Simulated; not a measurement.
# Si_V in LaVO4 (I4_1/amd): do finer grids matter?, part 2 of 2

Question: how much does the real-space grids and precision change the (0/−1) level of Si_V in LaVO4 (I4_1/amd), and what does each choice cost? Model: a cell of 48 host atoms with 1 V taken out and 1 Si put in.

Plane-wave PAW DFT; relaxations with PBEsol, then single points with PBEsol, on supercells at fixed charge in a uniform background.

So far: Starting point; Relaxing both charge states, PBEsol.

## Step 3: First setting: xc grid 1, density cutoff 4×

Exchange and correlation are summed on a grid, and the density has a cutoff of its own. Both cost time, so it pays to know whether the level notices them.

Contents of qm1.x1r4auto/input.yaml:

```yaml
crystal:
  checkpoint: "../qm1.relax.run"
  host: checkpoint
total_charge: -1
basis:
  ecutwfc: 420
  xc_grid: 1
  ecutrho_ratio: 4
  precision: auto
hamiltonian:
  xc: pbesol
  pseudopotentials: { kind: paw, paw: { folder: soft_1 }, xc_functional: pbe }
kpoints:
  mp_grid: { grid: [1, 1, 1] }
scf:
  occupations: { method: fixed }
  max_iter: 100
output:
  forces: true
  charged_corrections:
    epsilon: [3.93, 3.93, 4.89]
    static_epsilon: [10.92, 10.92, 15.62]
    defect_position: [0.75, 0.75, 0.25]
  eigenvalues: true
checkpoint:
  write: "../qm1.x1r4auto.run"
  compress: false
  write_wavefunctions: false
  write_every: 100000
```

Command:

```console
$ dft run input.yaml --threads 8 --pin off --max-ram 17899MiB --backend cpu --events-out ev --progress --plain --runs-dir out
```

Numbers of over 12 decimals in the logs are rounded to 6 here.

The program printed:

```text
[...]
crystal.checkpoint: the structure is that of <dir>, a `relax` run, at its step 5: its result, under pbesol at a charge of -1 e; 48 atoms read, 0 with a starting moment; no density is read with it (checkpoint.read); crystal.structure_sha256 for this input is
[...]
Crystal: 48 atoms, lattice volume = 716.808 Å³
Basis set: ecut = 420 eV, 14021 PW (Γ)
Bands: 236, of which v1, the nominal top of the filled ones, is band 188 counted from 1 (187 counted from 0)
Symmetry: 1 space group operations
[...]
k-points: 1
[...]
SCF iter   1: F=—  HF=-88122.823617 eV  |F-HF|=—  |Δ(HF+E_count)|=         —  Δρ=5.09e-2  dr2=2.85e1  ethr=3.10e-3  ⟨swp⟩=4.0  Hψ=786  notcnv=0  defer=34
[...]
SCF iter   3: F=—  HF=-88116.466442 eV  |F-HF|=—  |Δ(HF+E_count)|=    1.41e0  Δρ=2.16e-2  dr2=4.55e0  ethr=2.34e-3  ⟨swp⟩=4.0  Hψ=606  notcnv=0  defer=27
automatic band count: iteration 3 solves 218 bands in place of 236: the levels show a gap, and the empty bands left out lie too high to hold charge; the band table lists the bands solved (type scf.n_extra_bands for more)
SCF iter   4: F=—  HF=-88116.091939 eV  |F-HF|=—  |Δ(HF+E_count)|=   3.75e-1  Δρ=1.77e-2  dr2=2.52e0  ethr=1.21e-3  ⟨swp⟩=4.0  Hψ=626  notcnv=0  defer=24
[...]
SCF iter  15: F=-88115.843967 eV  HF=-88115.843967 eV  |F-HF|=9.05e-9  |Δ(HF+E_count)|=   6.67e-8  Δρ=3.07e-6  dr2=8.87e-8  ethr=2.66e-11  ⟨swp⟩=27.0  Hψ=1381  notcnv=0
SCF 1 converged in 15 iterations: F = -88115.843967 eV  dr2 = 8.87e-8
[...]
SCF converged after 15 iterations
Free energy (F): -88115.843967 eV
[...]
Internal energy: -88115.843967 eV  (E = F + TS)
E sigma→0 (E₀):  -88115.843967 eV
Fermi energy:    6.177241 eV
[...]
--- Forces (eV/Å), atoms counted from 1 ---
  atom   1  La    -0.00040942     0.00001095    -0.00198269
  atom   2  La    -0.00133685    -0.00015707    -0.00003965
  atom   3  La     0.00042217    -0.00074681     0.00221909
  [... 12 atoms left out ...]
  atom  16  Si     0.00031450    -0.00068612     0.00015918
  [... 3 atoms left out ...]
  atom  20  O     -0.00018279     0.00112314     0.00373187
  [... 1 atom left out ...]
  atom  22  O      0.00125342    -0.00035392    -0.00120742
  [... 8 atoms left out ...]
  atom  31  O      0.00056707    -0.00079397     0.00321391
  [... 3 atoms left out ...]
  atom  35  O      0.00079854    -0.00009121    -0.00375873
  [... 1 atom left out ...]
  atom  37  O     -0.00025555     0.00123588     0.00107408
  [... 6 atoms left out ...]
  atom  44  O      0.00004918    -0.00222501     0.00146167
  [... 3 atoms left out ...]
  atom  48  O     -0.00074515    -0.00060565    -0.00405303
  max |Σ_I F_I| component: 2.18e-5 eV/Å
[...]
F Makov-Payne    = n/a  (the rows are of the electrons' constant alone; dft place-levels tells what screens the charge)
[...]
--- Band table (eV) ---
[...]
```

The job ended after 4.8 s (8 threads of AMD EPYC 7B13 (Zen 3), shared host; peak memory 1 GiB; 29 s of CPU time).

In the SCF lines HF is the Harris–Foulkes energy and dr2 the Hartree energy of the density residual, in eV; the loop may stop once dr2 is under the threshold and the program's other checks hold. Hψ counts applications of the Hamiltonian.

Both charges and the host at this setting go to place-levels, which corrects for the image charge and aligns the potentials.

Contents of levels.x1r4auto.yaml:

```yaml
host:
  run: host.x1r4auto.run
  levels_from: { run: edges.x1r4auto.run }
states: [qm1.x1r4auto.run, q0_M1.x1r4auto.run]
geometry_from:
  qm1.x1r4auto.run: qm1.relax.run
  q0_M1.x1r4auto.run: q0_M1.relax.run
  host.x1r4auto.run: host.relax.run
```

Command:

```console
$ dft place-levels levels.x1r4auto.yaml -- --threads 8 --pin off --max-ram 17899MiB
```

The program printed:

```text
(0/-1) 0.478 eV above the valence edge, 2.572 eV under the conduction edge
  edges by pbesol of host.levels_from (edges.x1r4auto.run), its mesh sampled to repeats of 37.06 Å (the valence edge +0.037 eV and the conduction edge +0.001 eV from those of the host's own run), gap 3.050 eV; the host is sampled to repeats of 9.87 Å
  the defect's cells are sampled to repeats of 9.87 Å, like sampling
  charge 0: +0.000 eV for its dipole among its images, +0.000 omitted
  charge -1: -88115.5466 eV with its correction of +0.297 eV, at epsilon [10.92, 10.92, 15.62], aligned at sites: -0.1085 eV, mean over 17 atomic sites at or beyond 4.93 Å from the defect at [0.7500, 0.7500, 0.2500], with -0.006515 for the charge's moments [...]
  of states[1] (q0_M1.x1r4auto.run): its only k-point is the zone centre, where a defect's energies can be off by tenths of an eV or more: see "From the zone centre to a mesh" in the quickstart; [...]
  of states[0] (qm1.x1r4auto.run): how wide its charge is, is not read beside other atoms or cores, and a band state would take no correction. [...]
```

Wall time 0.15 s (8 threads).

At this setting the gap is 3.050 eV and (0/−1) lies 0.478 eV above the valence top.

## Step 4: The other settings

In the defect's inputs only the studied keys change. One input of each further setting:

qm1.x2r4auto/input.yaml, as its differences from qm1.x1r4auto/input.yaml of step 3:

```diff
@@ -6,3 +6,3 @@
   ecutwfc: 420
-  xc_grid: 1
+  xc_grid: 2
   ecutrho_ratio: 4
@@ -25,3 +25,3 @@
 checkpoint:
-  write: "../qm1.x1r4auto.run"
+  write: "../qm1.x2r4auto.run"
   compress: false
```

qm1.x3r4auto/input.yaml, as its differences from qm1.x2r4auto/input.yaml of step 4:

```diff
@@ -6,3 +6,3 @@
   ecutwfc: 420
-  xc_grid: 2
+  xc_grid: 3
   ecutrho_ratio: 4
@@ -25,3 +25,3 @@
 checkpoint:
-  write: "../qm1.x2r4auto.run"
+  write: "../qm1.x3r4auto.run"
   compress: false
```

qm1.x2r6auto/input.yaml, as its differences from qm1.x3r4auto/input.yaml of step 4:

```diff
@@ -6,4 +6,4 @@
   ecutwfc: 420
-  xc_grid: 3
-  ecutrho_ratio: 4
+  xc_grid: 2
+  ecutrho_ratio: 6
   precision: auto
@@ -25,3 +25,3 @@
 checkpoint:
-  write: "../qm1.x3r4auto.run"
+  write: "../qm1.x2r6auto.run"
   compress: false
```

qm1.x2r9auto/input.yaml, as its differences from qm1.x2r6auto/input.yaml of step 4:

```diff
@@ -7,3 +7,3 @@
   xc_grid: 2
-  ecutrho_ratio: 6
+  ecutrho_ratio: 9
   precision: auto
@@ -25,3 +25,3 @@
 checkpoint:
-  write: "../qm1.x2r6auto.run"
+  write: "../qm1.x2r9auto.run"
   compress: false
```

qm1.x2r4f64/input.yaml, as its differences from qm1.x2r9auto/input.yaml of step 4:

```diff
@@ -7,4 +7,4 @@
   xc_grid: 2
-  ecutrho_ratio: 9
-  precision: auto
+  ecutrho_ratio: 4
+  precision: f64
 hamiltonian:
@@ -25,3 +25,3 @@
 checkpoint:
-  write: "../qm1.x2r9auto.run"
+  write: "../qm1.x2r4f64.run"
   compress: false
```

qm1.x1r3auto/input.yaml, as its differences from qm1.x2r4f64/input.yaml of step 4:

```diff
@@ -6,5 +6,5 @@
   ecutwfc: 420
-  xc_grid: 2
-  ecutrho_ratio: 4
-  precision: f64
+  xc_grid: 1
+  ecutrho_ratio: 3
+  precision: auto
 hamiltonian:
@@ -25,3 +25,3 @@
 checkpoint:
-  write: "../qm1.x2r4f64.run"
+  write: "../qm1.x1r3auto.run"
   compress: false
```

## Step 5: Result against cost

Times of the states on 8 threads of AMD EPYC 7B13 (Zen 3), shared host; the host is run again at each setting:

```csv
real-space grids and precision,gap (eV),(0/−1) above the valence top (eV),under the conduction bottom (eV),"level less that at xc grid 2, density cutoff 9× (meV)","time, both charge states","time, host and placing",peak memory of a state (GiB)
"xc grid 1, density cutoff 4×",3.050,0.478,2.572,0,13 s,14 s,1.4
"xc grid 2, density cutoff 4×",3.050,0.478,2.572,0,14 s,14 s,1.5
"xc grid 3, density cutoff 4×",3.050,0.478,2.572,0,17 s,14 s,1.7
"xc grid 2, density cutoff 6×",3.050,0.478,2.572,0,15 s,15 s,1.8
"xc grid 2, density cutoff 9×",3.050,0.478,2.572,0,19 s,16 s,2.4
"xc grid 2, density cutoff 4×, double precision",3.050,0.478,2.572,0,19 s,14 s,1.3
"xc grid 1, density cutoff 3×",3.050,0.478,2.572,0,14 s,22 s,1.4
```

## Step 6: Summary of results

```json
{
  "(0/minus 1) level, xc grid 1, density cutoff 4×": "0.48 eV",
  "(0/minus 1) level, xc grid 2, density cutoff 4×": "0.48 eV",
  "(0/minus 1) level, xc grid 3, density cutoff 4×": "0.48 eV",
  "(0/minus 1) level, xc grid 2, density cutoff 6×": "0.48 eV",
  "(0/minus 1) level, xc grid 2, density cutoff 9×": "0.48 eV",
  "(0/minus 1) level, xc grid 2, density cutoff 4×, double precision": "0.48 eV",
  "(0/minus 1) level, xc grid 1, density cutoff 3×": "0.48 eV"
}
```

In words: Over the settings in the table the level spans 0.000 eV; 6 of the 6 other distinct settings kept lie within 0.02 eV of the reference (xc grid 2, density cutoff 9×, 0.48 eV); times on a shared host scatter too much to rank them. Only the charges −1 and 0 were run, each from one start, so (0/−1) need not be a change between stable states. The program calls the alignment of potentials doubtful in this cell, and the corrections (0.00 and 0.30 eV for the two states) enter the level by their difference, 0.30 eV: its value is uncertain, though the differences between settings are less so. What this leaves open: sampling at the zone centre alone can move energies of charged and open-shell states by tenths of an eV or more in cells of this size; PBEsol makes the gap too small and tends to spread out bound carriers; spin–orbit coupling, which can matter with heavy atoms, is left out.

[Logs are printed without paths, hosts, clocks, repeated set-up lines and the standing remarks that a program may print on its own settings, such as how far it seeks lower states.]

[Hosts, paths, dates, database ids (printed as entryN), source tags and the programs' standing remarks are cut or masked in the printed files.]

[Where a table of states has a column of steps, it counts the stored structures, which are thinned; the runs took as many ionic steps or more.]

[For some hosts the program warned that the k-mesh of the response run may be too coarse for force constants and the static dielectric constant; such warnings are not shown here.]
